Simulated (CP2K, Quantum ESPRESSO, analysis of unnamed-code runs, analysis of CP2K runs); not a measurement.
# Where H_i (8-fold void) puts its levels in KCl (Fm-3m) (CP2K)

Question: at which Fermi levels does H_i (8-fold void) in KCl (Fm-3m) change its charge? Model: a cell of 64 host atoms with 1 H put in.

Calculated with CP2K 2026.2; CP2K Gaussian and plane waves DFT, PBEsol, SR-DZVP basis, GTH potentials; charged supercells in a uniform background, point-charge correction with alignment at far sites; the defect is named by its starting site, which the atom put in leaves on relaxing, at some charges or all; energies and band edges count from a defect-free reference that was run again at each level.

### Step 1. The starting structure

The cell holds 65 atoms: 32 K, 32 Cl and 1 H. Cell: a = 12.567 Å, b = 12.567 Å, c = 12.567 Å, α = 90.0°, β = 90.0°, γ = 90.0°. It derives from KCl (space group Fm-3m). Nearest the centre at fractional (0.624, 0.625, 0.125): H65 at 0.00 Å, Cl54 at 2.70 Å, Cl55 at 2.72 Å, K50 at 2.72 Å, K49 at 2.72 Å, Cl56 at 2.72 Å, Cl53 at 2.72 Å, K52 at 2.73 Å.

Screening for the image-charge correction: ε∞ = 2.39, ε0 = 5.29, from a response run on this crystal (DFPT, PBEsol, Quantum ESPRESSO) at that run's own cell.

The cell's shortest repeat is 12.6 Å.

The lattice is that of the generated start and is not relaxed at this level, so the cell is under some stress. The defect cells started from host positions that belonged to a slightly different cell and were relaxed from there (far atoms can keep part of that offset, which is not corrected); the defect-free reference was therefore run again, with its atoms relaxed in this cell from the symmetric sites after random displacements of about 0.02 Å, and all energies, band edges, site potentials and the largest displacements by state count from it. The distances above are those of the first positions.

### Step 2. Band edges

Levels are counted from the valence top, which comes from the defect-free supercell, zone centre alone; the energy of the host comes from the defect-free supercell at the defects' own k-points, so that the host's part of the sampling error cancels.

The reference run again (same program, basis, grids and k-point as the defect cells; input and log not shown here) gives a total energy of -37666.861 eV, 0.001 eV below the mismatched cell, a highest filled level at -0.102 eV and a lowest empty one at 4.912 eV on its own zero.

The gap at this level is 5.01 eV.

Test of the sampling: at the zone centre alone the host's energy lies 5 meV an atom above its value on a dense mesh of the primitive cell, both taken in plane waves, close enough for the relaxations.

### Step 3. Relaxing each charge state

Each state starts from the atoms near the defect displaced at random, so that no symmetry of the ideal site is imposed. An odd electron count needs spin polarisation, and the total moment is held fixed to keep the state apart from its neighbours in spin. Charge 0 is shown in full.

Input file defect.inp:

```
&GLOBAL
  PROJECT defect
  RUN_TYPE GEO_OPT
  PRINT_LEVEL LOW
&END GLOBAL
&FORCE_EVAL
  METHOD QS
  &DFT
    BASIS_SET_FILE_NAME BASIS_MOLOPT
    POTENTIAL_FILE_NAME GTH_POTENTIALS
    UKS T
    MULTIPLICITY 2
    &MGRID
      CUTOFF 500
      REL_CUTOFF 45
      NGRIDS 5
    &END MGRID
    &QS
      METHOD GPW
      EPS_DEFAULT 1.0E-10
      EXTRAPOLATION USE_PREV_P
    &END QS
    &SCF
      SCF_GUESS ATOMIC
      EPS_SCF 1.0E-5
      MAX_SCF 150
      ADDED_MOS 16 16
      CHOLESKY OFF
      EPS_EIGVAL 1.0E-7
      &DIAGONALIZATION ON
        ALGORITHM STANDARD
      &END DIAGONALIZATION
      &MIXING ON
        METHOD BROYDEN_MIXING
        ALPHA 0.2
        BETA 1.5
        NBUFFER 8
      &END MIXING
      &SMEAR ON
        METHOD FERMI_DIRAC
        ELECTRONIC_TEMPERATURE [K] 116.045
        FIXED_MAGNETIC_MOMENT 1
      &END SMEAR
    &END SCF
    &XC
      &XC_FUNCTIONAL
        &GGA_X_PBE_SOL
        &END GGA_X_PBE_SOL
        &GGA_C_PBE_SOL
        &END GGA_C_PBE_SOL
      &END XC_FUNCTIONAL
    &END XC
    &PRINT
      &KPOINTS ON
      &END KPOINTS
      &MULLIKEN ON
        &EACH
          QS_SCF 0
          GEO_OPT 0
          CELL_OPT 0
          MD 0
        &END EACH
        ADD_LAST NUMERIC
      &END MULLIKEN
      &MO ON
        ENERGIES T
        OCCUPATION_NUMBERS T
        &EACH
          QS_SCF 0
          GEO_OPT 0
          CELL_OPT 0
          MD 0
        &END EACH
        ADD_LAST NUMERIC
      &END MO
      &E_DENSITY_CUBE ON
        STRIDE 2 2 2
        &EACH
          QS_SCF 0
          GEO_OPT 0
          CELL_OPT 0
          MD 0
        &END EACH
        ADD_LAST NUMERIC
      &END E_DENSITY_CUBE
      &V_HARTREE_CUBE ON
        STRIDE 2 2 2
        &EACH
          QS_SCF 0
          GEO_OPT 0
          CELL_OPT 0
          MD 0
        &END EACH
        ADD_LAST NUMERIC
      &END V_HARTREE_CUBE
    &END PRINT
  &END DFT
  &SUBSYS
    &CELL
      A 12.5674852000 0.0000000000 0.0000000000
      B 0.0000000000 12.5674852000 0.0000000000
      C 0.0000000000 0.0000000000 12.5674852000
      PERIODIC XYZ
    &END CELL
    &COORD
      K   0.0056843250 -0.0080505031 -0.0055915812
      K   0.0097513250 3.1346624969 3.1363574187
      K   3.1323233250 -0.0051585031 3.1539334188
      K   3.1586213250 3.1360724969 -0.0012315812
      Cl  -0.0121556750 -0.0008465031 3.1348794187
      Cl  0.0182153250 3.1334484969 -0.0022535812
      Cl  3.1492623250 -0.0056275031 0.0134564188
      Cl  3.1486873250 3.1374064969 3.1420704188
      K   -0.0068396750 0.0066844969 6.2751234187
      K   0.0187873250 3.1424174969 9.4211894188
      K   3.1399923250 0.0044784969 9.4335014187
      K   3.1448753250 3.1414534969 6.2849264188
      Cl  0.0000253250 0.0018704969 9.4156564188
      Cl  0.0016593250 3.1476154969 6.2793114188
      Cl  3.1330213250 0.0015874969 6.2931414188
      Cl  3.1606083250 3.1441154969 9.4247654188
      K   0.0005783250 6.2802134969 -0.0047705812
      K   -0.0079346750 9.4206274969 3.1465134188
      K   3.1329563250 6.2778814969 3.1320814187
      K   3.1397323250 9.4170134969 0.0131994188
      Cl  -0.0071176750 6.2754674969 3.1387624187
      Cl  -0.0004676750 9.4196994969 0.0010814188
      Cl  3.1345243250 6.2761434969 -0.0085795812
      Cl  3.1331833250 9.4170534969 3.1518664188
      K   -0.0012226750 6.2819434969 6.2826744188
      K   0.0043453250 9.4260874969 9.4200444188
      K   3.1495963250 6.2882954969 9.4141814187
      K   3.1417793250 9.4277574969 6.2913414188
      Cl  0.0079273250 6.2843754969 9.4209204188
      Cl  0.0000803250 9.4243904969 6.2835184187
      Cl  3.1404573250 6.2841384969 6.2724764188
      Cl  3.1443923250 9.4299284969 9.4344964187
      K   6.2878653250 0.0066494969 0.0058054188
      K   6.2834193250 3.1321614969 3.1446484188
      K   9.4092623250 -0.0022255031 3.1353204188
      K   9.4403153250 3.1486074969 -0.0067455812
      Cl  6.2720303250 -0.0107355031 3.1465584188
      Cl  6.3006383250 3.1490734969 0.0029344188
      Cl  9.4267093250 0.0087594969 -0.0081705812
      Cl  9.4264823250 3.1394624969 3.1309974187
      K   6.2708603250 -0.0024345031 6.2917214187
      K   6.3010353250 3.1460154969 9.4238554187
      K   9.4259933250 0.0131474969 9.4114414187
      K   9.4210473250 3.1481424969 6.2750154187
      Cl  6.2834963250 0.0046924969 9.4330764187
      Cl  6.2840153250 3.1400454969 6.2847094188
      Cl  9.4123143250 0.0103784969 6.2732164188
      Cl  9.4414903250 3.1548734969 9.4204244188
      K   6.3122147656 6.2859494438 -0.0353990885
      K   6.2566841474 9.3752883044 3.1798468001
      K   9.4488397362 6.2446308200 3.1610013205
      K   9.4157947861 9.4698603793 0.0345113085
      Cl  6.2840499186 6.3223860595 3.1497858411
      Cl  6.2956300223 9.4400683333 0.0670488849
      Cl  9.4460070477 6.3247944994 -0.0287266236
      Cl  9.3852832896 9.4551167848 3.1431062988
      K   6.2820643250 6.2802664969 6.2775634187
      K   6.2809853250 9.4296804969 9.4425484188
      K   9.4238343250 6.2933944969 9.4229244188
      K   9.4212893250 9.4304294969 6.2897484188
      Cl  6.2842413250 6.2889884969 9.4204084188
      Cl  6.2818723250 9.4189754969 6.2990234188
      Cl  9.4215833250 6.2877974969 6.2842274187
      Cl  9.4227513250 9.4332474969 9.4275584187
      H   7.8161958683 7.8945479876 1.5865980014
    &END COORD
    &KIND K
      BASIS_SET DZVP-MOLOPT-SR-GTH-q9
      POTENTIAL GTH-PBE-q9
    &END KIND
    &KIND Cl
      BASIS_SET DZVP-MOLOPT-SR-GTH-q7
      POTENTIAL GTH-PBE-q7
    &END KIND
    &KIND H
      BASIS_SET DZVP-MOLOPT-SR-GTH-q1
      POTENTIAL GTH-PBE-q1
    &END KIND
    &PRINT
      &ATOMIC_COORDINATES ON
      &END ATOMIC_COORDINATES
      &CELL ON
      &END CELL
    &END PRINT
  &END SUBSYS
  &PRINT
    &FORCES ON
    &END FORCES
  &END PRINT
&END FORCE_EVAL
&MOTION
  &GEO_OPT
    OPTIMIZER BFGS
    MAX_ITER 80
    MAX_FORCE [eV*angstrom^-1] 0.04
    RMS_FORCE [eV*angstrom^-1] 0.04
    MAX_DR 5.0E-2
    RMS_DR 3.0E-2
  &END GEO_OPT
  &PRINT
    &TRAJECTORY ON
    &END TRAJECTORY
    &CELL ON
    &END CELL
    &FORCES ON
    &END FORCES
    &RESTART OFF
    &END RESTART
    &RESTART_HISTORY OFF
    &END RESTART_HISTORY
  &END PRINT
&END MOTION
```

Command:

```console
$ OMP_NUM_THREADS=1 cp2k.psmp -i defect.inp -o defect.out
```

Numbers of over 12 decimals in the logs are rounded to 6 here.

The program printed:

```text
CP2K| version string:                                       CP2K version 2026.2
 CP2K| Input file name                                                defect.inp

[...]
GLOBAL| Basis set file name                                        BASIS_MOLOPT
 GLOBAL| Potential file name                                      GTH_POTENTIALS
[...]
GLOBAL| Project name                                                     defect
 GLOBAL| Run type                                                        GEO_OPT
[...]
GLOBAL| Total number of message passing processes                             1
 GLOBAL| Number of threads for this process                                    1
[...]
CELL| Volume [angstrom^3]:                                          1984.929779
 CELL| Vector a [angstrom]:      12.567     0.000     0.000   |a| =    12.567485
 CELL| Vector b [angstrom]:       0.000    12.567     0.000   |b| =    12.567485
 CELL| Vector c [angstrom]:       0.000     0.000    12.567   |c| =    12.567485
[...]
Integrated spin density:                                          1.0000000000
  Integrated absolute spin density:                                 1.0267888537

 The sum of alpha and beta density is written in Cube    file format to the file:

 defect-ELECTRON_DENSITY-1_3.cube

 The spin density is written in Cube    file format to the file:

 defect-SPIN_DENSITY-1_3.cube

 !-----------------------------------------------------------------------------!
                     Mulliken Population Analysis

 #  Atom  Element  Kind  Atomic population (alpha,beta) Net charge  Spin moment
       1     K        1         4.227564     4.227373     0.545063     0.000191
       2     K        1         4.227496     4.227326     0.545178     0.000170
       3     K        1         4.227549     4.227306     0.545145     0.000243
[...]
64     Cl       2         3.772677     3.772715    -0.545392    -0.000039
      65     H        3         0.735505     0.082939     0.181556     0.652566
 # Total charge and spin      257.000000   256.000000    -0.000000     1.000000

 !-----------------------------------------------------------------------------!

 ENERGY| Total FORCE_EVAL ( QS ) energy [hartree]          -1384.712035
[key lines of the parts left out:]
Fermi energy:                                                 0.141649
Total energy (extrapolated to T->0):                      -1384.712035
```

Elapsed: 27 min, on 1 thread of Arm Neoverse V2, shared host; peak memory 6.2 GiB.

The steps and moves of this run count from the displaced start.

The steps of the relaxation:

```tsv
step	energy less that of the first step (eV)
0	0.0000
1	-0.0203
2	-0.0411
3	-0.0426
```

The atoms that moved most (Å):

```tsv
atom	dx	dy	dz	length
Cl54	-0.046	0.025	-0.072	0.089
Cl53	-0.030	-0.077	0.021	0.085
Cl56	0.056	0.005	0.042	0.070
Cl55	0.020	-0.050	-0.007	0.054
K51	-0.024	0.040	-0.025	0.053
K50	0.010	0.042	-0.010	0.045
K49	-0.012	0.007	0.031	0.034
K52	0.007	-0.025	-0.018	0.032
```

Neighbours of H65 at the end:

```tsv
atom	distance (Å)
K50	2.704
K49	2.718
K52	2.728
K51	2.740
Cl54	2.743
Cl56	2.765
Cl53	2.771
Cl55	2.808
```

Energies on the run's own zero. States near gap, by row:

```tsv
spin	k	band	energy (eV)	filled by count
up	0	253	-0.2248	1
up	0	254	-0.0965	1
up	0	255	-0.0963	1
up	0	256	-0.0958	1
up	0	257	0.9987	1
up	0	258	4.978	0
up	0	259	6.334	0
up	0	260	6.335	0
up	0	261	6.336	0
down	0	252	-0.225	1
down	0	253	-0.2246	1
down	0	254	-0.0935	1
down	0	255	-0.0933	1
down	0	256	-0.0929	1
down	0	257	3.354	0
down	0	258	5.02	0
down	0	259	6.341	0
down	0	260	6.343	0
```

Spin density in the ac plane at fractional y = 0.625, through the centre, with atoms of H within 0.45 Å of it.

Ten even steps from '0' (0.00 × 1e-1 e/Å³) to '9' (7.47 × 1e-1 e/Å³), each cell a mean:
```
00000000000000000000000000000000000
00000000000000000000000000000000000
00000000000000000000000000000000000
00000000000000000000000000000000000
00000000000000000000000000000000000
00000000000000000000000000000000000
00000000000000000000000000000000000
00000000000000000000000000000000000
00000000000000000000000000000000000
00000000000000000000000000000000000
00000000000000000000000000000000000
00000000000000000000000000000000000
00000000000000000000000000000000000
00000000000000000000000000000000000
00000000000000000000000000000000000
00000000000000000000000000000000000
00000000000000000000000000000000000
00000000000000000000000000000000000
00000000000000000000000000000000000
00000000000000000000012100000000000
00000000000000000000299300000000000
00000000000000000000155200000000000
00000000000000000000000000000000000
00000000000000000000000000000000000
```
Columns run along a (12.6 Å), rows up along c (12.6 Å). Atoms in or near the plane, at fractional coordinates: H at (0.62, 0.13).

Electrostatic potential energy in the ac plane at fractional y = 0.625, through the centre, with atoms of H within 0.45 Å of it. With pseudopotentials it is smooth inside the atoms' cores, unlike the true potential.

Ten even steps from '0' (4.6 eV) to '9' (6.2 eV), each cell a mean:
```
13578863113688752113688752125798742
56789986556899876556789876667999876
88999999889999998778999998889999998
78899998888999987778899988788999987
45789976445789875445789864446898764
02578863003688752013688741014688631
13578864113688863124788752124788742
56799986556899986667899876557899876
88999998888999999889999998888999998
78999998778999998888999987778999988
45789875445789875446899864446899864
02578863003688752013688741014788641
13588863113688853124788752125788742
56899987667899976567899876567999876
88999999889999998788999998889999998
78999998888999987777899988788999987
35789976446788864335788864346898764
02578863103678741003678741014688630
13578864113688752113566542124788641
56799986556899876554100135567899876
88999998888999998862000016788999988
78899988778899988763000026778999988
45789875335789865334322344446899864
02578752002578752003577641014788741
```
Columns run along a (12.6 Å; values clipped at the 3rd and 97th percentile), rows up along c (12.6 Å). Atoms in or near the plane, at fractional coordinates: H at (0.62, 0.13).

The states that were run, at the zone centre alone, on 1 thread of Arm Neoverse V2, shared host:

```tsv
charge	moment (μB)	outcome	structures computed	largest displacement of a host atom from its site (Å)	lowest empty less highest filled level (eV)	time
−1	0	converged	7	0.39	2.00	15 min
0	1	converged	4	0.06	2.36	27 min
+1	0	converged	27	0.68	4.88	57 min
```

Against the host's sites the lattice moves most at charge +1 (0.68 Å); the smallest move among the states is 0.06 Å.

At charge +1 the atom put in ends 1.50 Å from where it was put, so the defect's name tells the start alone.

### Step 4. Corrections and levels

A charged cell interacts with its images and the background. The point-charge term, screened by the static dielectric constant, takes that out, and the potential far from the defect is aligned with the host's. Chemical potentials: Cl (Cl2 molecule), H (H2 molecule) and K (bcc), run alike.

By state, in eV; the first energy still holds the atoms taken out or put in:

```tsv
charge	moment (μB)	energy over the host, electrons at the valence top	point-charge term	potential shift at far sites	its spread	correction
−1	0	-10.182	0.307	0.023	0.014	0.285
0	1	-13.073	0.000	-	-	0.000
+1	0	-17.000	0.307	-0.010	0.033	0.297
```

Potentials at atomic sites for charge −1, some of the atoms; distances and the model charge refer to the site on which the defect was built:

```tsv
atom	distance from that site (Å)	potential less the host's (eV)	point-charge model (eV)
K49	2.438	0.442	0.518
Cl53	3.110	0.282	0.287
Cl64	5.201	-0.009	-0.010
Cl39	5.217	-0.006	-0.011
K19	5.256	0.028	-0.013
K60	5.270	0.029	-0.014
K44	6.823	-0.092	-0.103
K43	6.830	-0.091	-0.104
Cl31	6.881	-0.068	-0.105
Cl29	6.898	-0.057	-0.106
Cl16	8.161	-0.133	-0.150
```

Over the charge states the far sites scatter by a standard deviation of up to 0.03 eV about the model once its mean shift is taken off, which is the uncertainty of the alignment.

Limit set by the element alone; other compounds of these elements are not counted. Chemical potentials from the elements' reference states: Cl 0.00 eV, K -4.10 eV, H 0.00 eV. Formation energies (Cl-rich), with the Fermi level at the valence top and at the conduction bottom (gap 5.01 eV):

```tsv
charge	at valence top (eV)	at conduction bottom (eV)	correction included (eV)
+1	-1.18	3.84	0.30
0	2.45	2.45	0.00
−1	5.63	0.62	0.28
```

(Fermi level (eV), lowest formation energy (eV)): (0.00, -1.18), (0.46, -0.72), (0.91, -0.27), (1.37, 0.19), (1.82, 0.65), (2.28, 1.10), (2.74, 1.56), (3.19, 2.02), (3.65, 1.98), (4.10, 1.53), (4.56, 1.07), (5.01, 0.62)

Limit set by the element alone; other compounds of these elements are not counted. Chemical potentials from the elements' reference states: K 0.00 eV, Cl -4.10 eV, H 0.00 eV. Formation energies (K-rich), with the Fermi level at the valence top and at the conduction bottom (gap 5.01 eV):

```tsv
charge	at valence top (eV)	at conduction bottom (eV)	correction included (eV)
+1	-1.18	3.84	0.30
0	2.45	2.45	0.00
−1	5.63	0.62	0.28
```

```json
{"Fermi level (eV)": "0.00", "lowest formation energy (eV)": "-1.18"}
{"Fermi level (eV)": "0.46", "lowest formation energy (eV)": "-0.72"}
{"Fermi level (eV)": "0.91", "lowest formation energy (eV)": "-0.27"}
{"Fermi level (eV)": "1.37", "lowest formation energy (eV)": "0.19"}
{"Fermi level (eV)": "1.82", "lowest formation energy (eV)": "0.65"}
{"Fermi level (eV)": "2.28", "lowest formation energy (eV)": "1.10"}
{"Fermi level (eV)": "2.74", "lowest formation energy (eV)": "1.56"}
{"Fermi level (eV)": "3.19", "lowest formation energy (eV)": "2.02"}
{"Fermi level (eV)": "3.65", "lowest formation energy (eV)": "1.98"}
{"Fermi level (eV)": "4.10", "lowest formation energy (eV)": "1.53"}
{"Fermi level (eV)": "4.56", "lowest formation energy (eV)": "1.07"}
{"Fermi level (eV)": "5.01", "lowest formation energy (eV)": "0.62"}
```

So at this level: (+1/0) at 3.63 eV (3.93 without the correction) and (0/−1) at 3.18 eV (2.89 without the correction), in a gap of 5.01 eV. Charge 0 is not the lowest at any Fermi level, so the levels next to it are not crossed: the charge changes at (+1/−1), 3.40 eV. At the zone centre alone a defect band is sampled at one point, which in cells of this size can move these levels by tenths of an eV or more.

The charge transition levels (eV, zero at the valence-band top of the host):

```tsv
	conduction bottom	valence top
H_i (8-fold void)	5.01	0.00
```

```tsv
	level	energy (eV)
H_i (8-fold void)	(+1/−1)	3.40
```

### Step 5. Summary of results

```yaml
gap_of_the_host_cp2k_pbesol: 5.01 eV
level_plus_1_minus_1_cp2k_pbesol_sr_dzvp_gamma: 3.40 eV above the valence top
```

What this shows: At the level trusted most (CP2K, PBEsol, SR-DZVP, Γ) the charge changes at 3.40 eV (+1/−1) above the valence top, in a gap of 5.01 eV. Of the charges placed (−1, 0 and +1), the lowest changes at 3.40 eV (+1/−1) above the valence top, in a gap of 5.01 eV. Run too, but set aside: CP2K, HSE06, UZH-DZVP, ADMM, Γ (with potassium this set-up gives total energies about 60 eV a K atom above the first level, unlike all other elements run alike, and the cause was not found). CP2K warns that the screened exchange reaches further than half the cell and that total energies may suffer; neither this nor the small auxiliary basis was tested against a larger cell or plane waves, so the hybrid's gap and levels are rough. The formation energy turns negative for some Fermi levels (Cl-rich), which would push the Fermi level away from there. The formation energy turns negative for some Fermi levels (K-rich), which would push the Fermi level away from there. Only the charges −1, 0 and +1 were placed; others may be stable too. What this leaves open: sampling at the zone centre alone can move energies of charged and open-shell states by tenths of an eV or more in cells of this size; PBEsol makes the gap too small and tends to spread out bound carriers; where a gas molecule sets a chemical potential or the host's formation energy, its binding is uncorrected.

[Logs are printed without paths, hosts, clocks, repeated set-up lines and the standing remarks that a program may print on its own settings, such as how far it seeks lower states.]

[Hosts, paths, dates, database ids (printed as entryN), source tags and the programs' standing remarks are cut or masked in the printed files.]

[For some hosts the program warned that the k-mesh of the response run may be too coarse for force constants and the static dielectric constant; such warnings are not shown here.]

[Charge tables in the logs are Mulliken or Hirshfeld populations, whose sizes and signs can differ; where basis functions stand at a vacancy, SIESTA counts their charge against the missing atom's valence.]

[In relaxation paths of CP2K, step 0 can be the structure after the first move, since the trajectory file begins there, and the last row can be the final structure solved once more.]

[This study's Quantum ESPRESSO runs used version 7.5.]
